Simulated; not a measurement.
**CdS (Hawleyite): band gap by G0W0 on PBE**

Wanted: the fundamental gap of CdS (Hawleyite) with a many-body correction, and what it costs.

Method: PBE, then G0W0 on it, plane waves, PAW.

**What was measured.**

- Gap 2.42 eV: optical gap from inflexion point of photoacoustic spectrum, as-grown film; photoacoustic spectroscopy; film (as-grown chemical bath deposited film, about 0.25 um thick, deposited at 80 C) (“Study of the band--gap shift in CdS films: Influence of thermal annealing in different atmospheres”, 1995, arxiv:cond-mat/9501125).

### 1. Set-up

It takes space group F-43m (No. 216, cubic). The conventional cell has a = 5.833 Å, b = 5.833 Å, c = 5.833 Å, α = 90.00°, β = 90.00°, γ = 90.00°. Nearest to Cd lie 4 S at 2.53 Å. Nearest to S lie 4 Cd at 2.53 Å. Farther neighbours and most contacts between anions are not listed.

The cell and positions come from the Crystallography Open Database and are kept as given unless a step says otherwise.

### 2. Bands along the symmetry lines

Levels along a band path, at the cheap level, show where the edges lie and whether the meshes to come will hold them.

This step: DFT, PBE, plane waves, PAW; PAW set soft_1.

File input.yaml:

```yaml
crystal:
  lattice:
    - [0.0, 2.9165, 2.9165]
    - [2.9165, 0.0, 2.9165]
    - [2.9165, 2.9165, 0.0]
  atoms:
    - { symbol: Cd, position: [0.0, 0.0, 0.0] }
    - { symbol: S, position: [0.25, 0.25, 0.25] }
kpoints:
  mp_grid: { grid: [8, 8, 8] }
  band_path:
    path:
      - [[0.0, 0.0, 0.0], [-0.5, -0.5, 0.0], [-0.375, -0.375, 0.25]]
      - [[-0.375, 0.0, 0.375], [0.0, 0.0, 0.0], [0.0, 0.0, 0.5], [-0.5, -0.25, 0.25], [-0.5, -0.5, 0.0]]
    npoints: 10
hamiltonian:
  xc: pbe
  pseudopotentials: { kind: paw, paw: { folder: soft_1 } }
scf:
  occupations: { method: fermi_dirac, width: 0.02 }
  n_extra_bands: 4
output:
  eigenvalues: true
  write_density: true
  write_potential: true
  elf: true
  volumetric_format: npy
```

Started as:

```bash
dft run input.yaml --threads 3 --pin off --max-ram 92160MiB --backend cuda --events-out ev --progress --plain --runs-dir out --devices 1 --max-vram 13GiB
```

Numbers of over 12 decimals in the logs are rounded to 6 here.

What it wrote:

```text
scf.n_extra_bands = 4 over 13 filled bands (N_el = 26.0): the run solves 17 bands
GPUs: using 1 of 1 available (devices: 1).
Engine: dft, x86_64-unknown-linux-gnu
Pseudopotentials: kind: paw
Pseudopotential: Cd, paw, valence charge 20, recommended cutoff 420 eV (normal), soft_1/Cd.paw
Pseudopotential: S, paw, valence charge 6, recommended cutoff 420 eV (normal), soft_1/S.paw
Functional definition: PBE
  parameter kappa = 0.804
  parameter beta = 0.066725
  exchange = pbe_x(kappa = kappa, mu = beta*pi^2/3)
  correlation = pbe_c(beta = beta)
device memory: the entry about to start is reckoned to put 0.8 GiB on a device that reports 58.5 GiB free (of which the cap on the GPU budget leaves the run 13.0 GiB)
GPU FFT provider: cuFFT
GPU libraries: cuBLAS 13.8.2, cuFFT 12.4.0, cuSOLVER 12.3.4
Crystal: 2 atoms, lattice volume = 49.615 Å³
Basis set: ecut = 420 eV, 941 PW (Γ)
Bands: 17, of which v1, the nominal top of the filled ones, is band 13 counted from 1 (12 counted from 0)
Symmetry: 24 space group operations
Space group: F-43m (ITA 216), of the structure as read, at distance tolerance 3.7e-5 Å
k-points: 29 of 512 (time reversal used)
Non-local potential: Cd, projectors of the file, l = 0: 3, l = 1: 2, l = 2: 2, l = 3: 1
Non-local potential: S, projectors of the file, l = 0: 2, l = 1: 2, l = 2: 1
PAW form: soft (Blöchl's): semilocal exchange-correlation on the pseudo side does not see the compensation charge
PAW one-centre angular grid: Cd, 590 points (default); XC on 64 Gauss nodes
PAW one-centre angular grid: S, 110 points (default); XC on 64 Gauss nodes
Initial density: superposition of atomic densities (chi_scale 0.1, normalization cell, long waves kept (reshape's long-wave potential 0.00 eV rms))
Initial wavefunctions: pseudopotential atomic-orbital guess
GPU buffer pool allocated for 27000 grid points (all kernels)
GPU transforms: local potential and band sums: pruned to the plane-wave sphere, on 27×27×27
Functional: x = pbe(κ = 0.804, μ = 0.219515), c = pbe(β = 0.066725)
SCF iter   1: F=—  HF=-9157.955371 eV  |F-HF|=—  |Δ(HF+E_count)|=         —  Δρ=2.84e-2  dr2=3.52e-1  ethr=3.10e-3  ⟨swp⟩=5.6  Hψ=2711  notcnv=0
preconditioner: auto → none  [insulator: Δε(μ)=1.365 eV  Ē_g=12.600 eV  σ=0.020 eV  W_gap=1.00  n_scr=14 (ndim 8)  ℏωp=22.4 eV  f_vac=0.063  D(μ)=0.00/eV (n_scr^D=0)  ε∞_Penn≈4.2]
SCF iter   2: F=—  HF=-9157.876336 eV  |F-HF|=—  |Δ(HF+E_count)|=   7.90e-2  Δρ=1.18e-2  dr2=3.36e-2  ethr=1.35e-3  ⟨swp⟩=2.2  Hψ=1086  notcnv=0
SCF iter   3: F=—  HF=-9157.877722 eV  |F-HF|=—  |Δ(HF+E_count)|=   1.39e-3  Δρ=4.94e-3  dr2=6.08e-3  ethr=1.29e-4  ⟨swp⟩=2.9  Hψ=806  notcnv=0
SCF iter   4: F=—  HF=-9157.879031 eV  |F-HF|=—  |Δ(HF+E_count)|=   1.31e-3  Δρ=8.11e-4  dr2=4.10e-4  ethr=2.34e-5  ⟨swp⟩=3.0  Hψ=878  notcnv=0
SCF iter   5: F=—  HF=-9157.878980 eV  |F-HF|=—  |Δ(HF+E_count)|=   5.07e-5  Δρ=2.16e-4  dr2=8.80e-6  ethr=1.58e-6  ⟨swp⟩=2.0  Hψ=725  notcnv=0
SCF iter   6: F=—  HF=-9157.879110 eV  |F-HF|=—  |Δ(HF+E_count)|=   1.30e-4  Δρ=3.69e-5  dr2=5.09e-7  ethr=3.39e-8  ⟨swp⟩=2.0  Hψ=754  notcnv=0
SCF iter   7: F=-9157.879110 eV  HF=-9157.879110 eV  |F-HF|=1.09e-8  |Δ(HF+E_count)|=   1.16e-7  Δρ=5.87e-6  dr2=1.15e-8  ethr=3.85e-10  ⟨swp⟩=4.6  Hψ=1992  notcnv=0
SCF 1 converged in 7 iterations: F = -9157.879110 eV  dr2 = 1.15e-8
  greatest PAW one-centre occupation: 1.000 electrons in one spin orbital (limit 2), on the Cd atom at site 0 (counted from 0), in its partial waves of l = 0
device memory: the entry about to start is reckoned to put 0.9 GiB on a device that reports 59.8 GiB free (of which the cap on the GPU budget leaves the run 13.0 GiB)
NSCF: frozen V_eff on 62 k-points, pencils in batches of 32, up to order 76
SCF converged after 7 iterations
Free energy (F): -9157.879110 eV
Harris-Foulkes:  -9157.879110 eV  (|F-HF|=1.09e-8)
Internal energy: -9157.879110 eV  (E = F + TS)
E sigma→0 (E₀):  -9157.879110 eV
Fermi energy:    7.493127 eV
--- Per-component energies (eV) ---
  E_band       = -506.665463
  E_kinetic    = 546.371072
  E_local      = -4038.876285  (includes V_loc(G=0)·N_el)
  E_nonlocal   = 154.533611
  E_hartree    = 1838.340438
  E_xc         = -245.807193
  E_vxc        = -279.205703  (∫ρ·V_xc dr)
  E_paw        = -4707.459796  (= ΣΔE_a)
  E_vpaw       = -566.168952  (= ΣTr[D̂ρ^β])
  E_aug_tail   = 0.000342  (compensation charges beyond the density's cutoff)
  E_ewald      = -2704.981299
  E_smearing   = -0.000000  (= −TS)
  E_closure    = -0.000000  (closes the sum)
  Σ components = -9157.879110   (vs F -9157.879110, Δ=0.00e0)
--- Band table (eV; the first three rows and the last of 29) ---
  k-point 0: bands = [... 9 lower, -0.3312, 6.9098, 6.9098, 6.9098, 8.0542, 13.4376, 13.4376, 13.4376]
  k-point 1: bands = [... 9 lower, -0.3323, 5.8886, 6.7881, 6.7881, 8.8902, 13.1780, 13.6353, 13.6353]
  k-point 2: bands = [... 9 lower, -0.3269, 4.4208, 6.5137, 6.5137, 9.6890, 13.1826, 13.9401, 13.9401]
  k-point 28: bands = [... 9 lower, 0.2989, 3.0135, 4.6469, 4.7254, 12.3333, 12.3385, 14.1350, 14.9420]
```

Elapsed: 10 s, on 1 × NVIDIA H100 80GB HBM3 (shared by 6 runs) with 3 threads of AMD EPYC 7R13 (Zen 3), shared host; peak memory 0.9 GiB; 3 s of CPU time.

Numbers from this step:

- filled bands: 13
- gap: 1.144 eV
- valence top at: Γ
- conduction bottom at: Γ
- least direct gap: 1.144 eV

The gap is direct, at Γ.

The electronic bands at the labelled points (eV, zero at the top of the highest nominally filled band):

```tsv
point	band 10	band 11	band 12	band 13	band 14	band 15	band 16	band 17
Γ	-7.24	0.00	0.00	0.00	1.14	6.53	6.53	6.53
halfway	-7.20	-2.31	-1.02	-1.02	3.59	4.82	8.11	8.11
X	-6.80	-3.95	-1.88	-1.88	3.56	4.35	9.19	10.77
halfway	-6.74	-3.94	-2.15	-1.78	3.85	4.66	8.93	10.00
U	-6.66	-3.93	-2.53	-1.53	4.24	5.44	8.47	9.00
jump to K	-6.66	-3.93	-2.53	-1.53	4.24	5.44	8.47	9.00
halfway	-7.18	-2.75	-1.36	-0.42	3.60	6.10	6.75	7.26
Γ	-7.24	0.00	0.00	0.00	1.14	6.53	6.53	6.53
halfway	-7.24	-2.49	-0.40	-0.40	2.78	6.27	7.03	7.03
L	-6.86	-4.40	-0.75	-0.75	3.01	7.00	7.00	7.46
halfway	-6.75	-4.11	-1.93	-1.22	4.38	5.81	7.21	8.35
W	-6.61	-3.90	-2.26	-2.18	5.42	5.43	7.23	8.03
halfway	-6.70	-3.92	-2.08	-2.03	4.26	4.83	8.66	8.94
X	-6.80	-3.95	-1.88	-1.88	3.56	4.35	9.19	10.77
```

Electrostatic potential energy in the ac plane of a cell with a along [110], b along [-110] and c along [001] of the cube at fractional y = 0.000, with atoms of Cd and S within 0.2 Å of it. With pseudopotentials it is smooth inside the atoms' cores, unlike the true potential.

Ten even steps from '0' (-31 eV) to '9' (12 eV), each cell a mean:
```
12489999842113689998631
34687557863235786568753
67872003787667850015876
89860110689899820103899
99960001699999830003899
99985115899999973137999
99998778999999998789999
99999999999999999999999
99999999999999999999999
99999999999999999999999
99999999999999999999999
99999999999999999999999
88999999998888999999988
45799999975446899999864
23589999853224799999742
02489999741013689998621
```
Columns run along a (8.2 Å; values clipped at the 3rd and 97th percentile), rows up along c (5.8 Å), edges of the conventional cell, whose origin can differ from the input's. Atoms in or near the plane, at fractional coordinates: Cd at (0.50, 0.00), Cd at (0.00, 0.00), S at (0.75, 0.75), S at (0.25, 0.75).

Valence density in the ac plane of a cell with a along [110], b along [-110] and c along [001] of the cube at fractional y = 0.000, with atoms of Cd and S within 0.2 Å of it. It is the smooth field of the valence electrons, not physical close to the nuclei.

Ten steps, logarithmic in the rise over the least value, from '0' (0 e/Å³) to '9' (23 e/Å³), each cell a mean:
```
97421111247986211111268
65222332235664223332246
32223333222322233333222
01133223311011233133211
00123333210000233233200
00023333200000123332100
00011221100000012221000
00000110000000001110000
00000000000000000000000
00000000000000000000000
00000000000000000000000
00000000000000000000000
11000000001110000000001
43100000013442100000124
86310000136875200000257
98410000158996310001369
```
Columns run along a (8.2 Å), rows up along c (5.8 Å), edges of the conventional cell, whose origin can differ from the input's. Atoms in or near the plane, at fractional coordinates: Cd at (0.50, 0.00), Cd at (0.00, 0.00), S at (0.75, 0.75), S at (0.25, 0.75).

(Part 1 of 2 ends here.)

[Paths, hosts, dates, memory and timing lines, banners, echoed tables and standing remarks are left out of the program output.]

[Logs are printed without paths, hosts, clocks, repeated set-up lines and the standing remarks that a program may print on its own settings, such as how far it seeks lower states.]

[Runs of the session that timed out or met a known fault of the program may be left out.]

[Cells called generated may have been cut or substituted from an entry of the Crystallography Open Database or the Materials Project.]

[Hosts, paths, dates, database ids (printed as entryN), source tags and the programs' standing remarks are cut or masked in the printed files.]
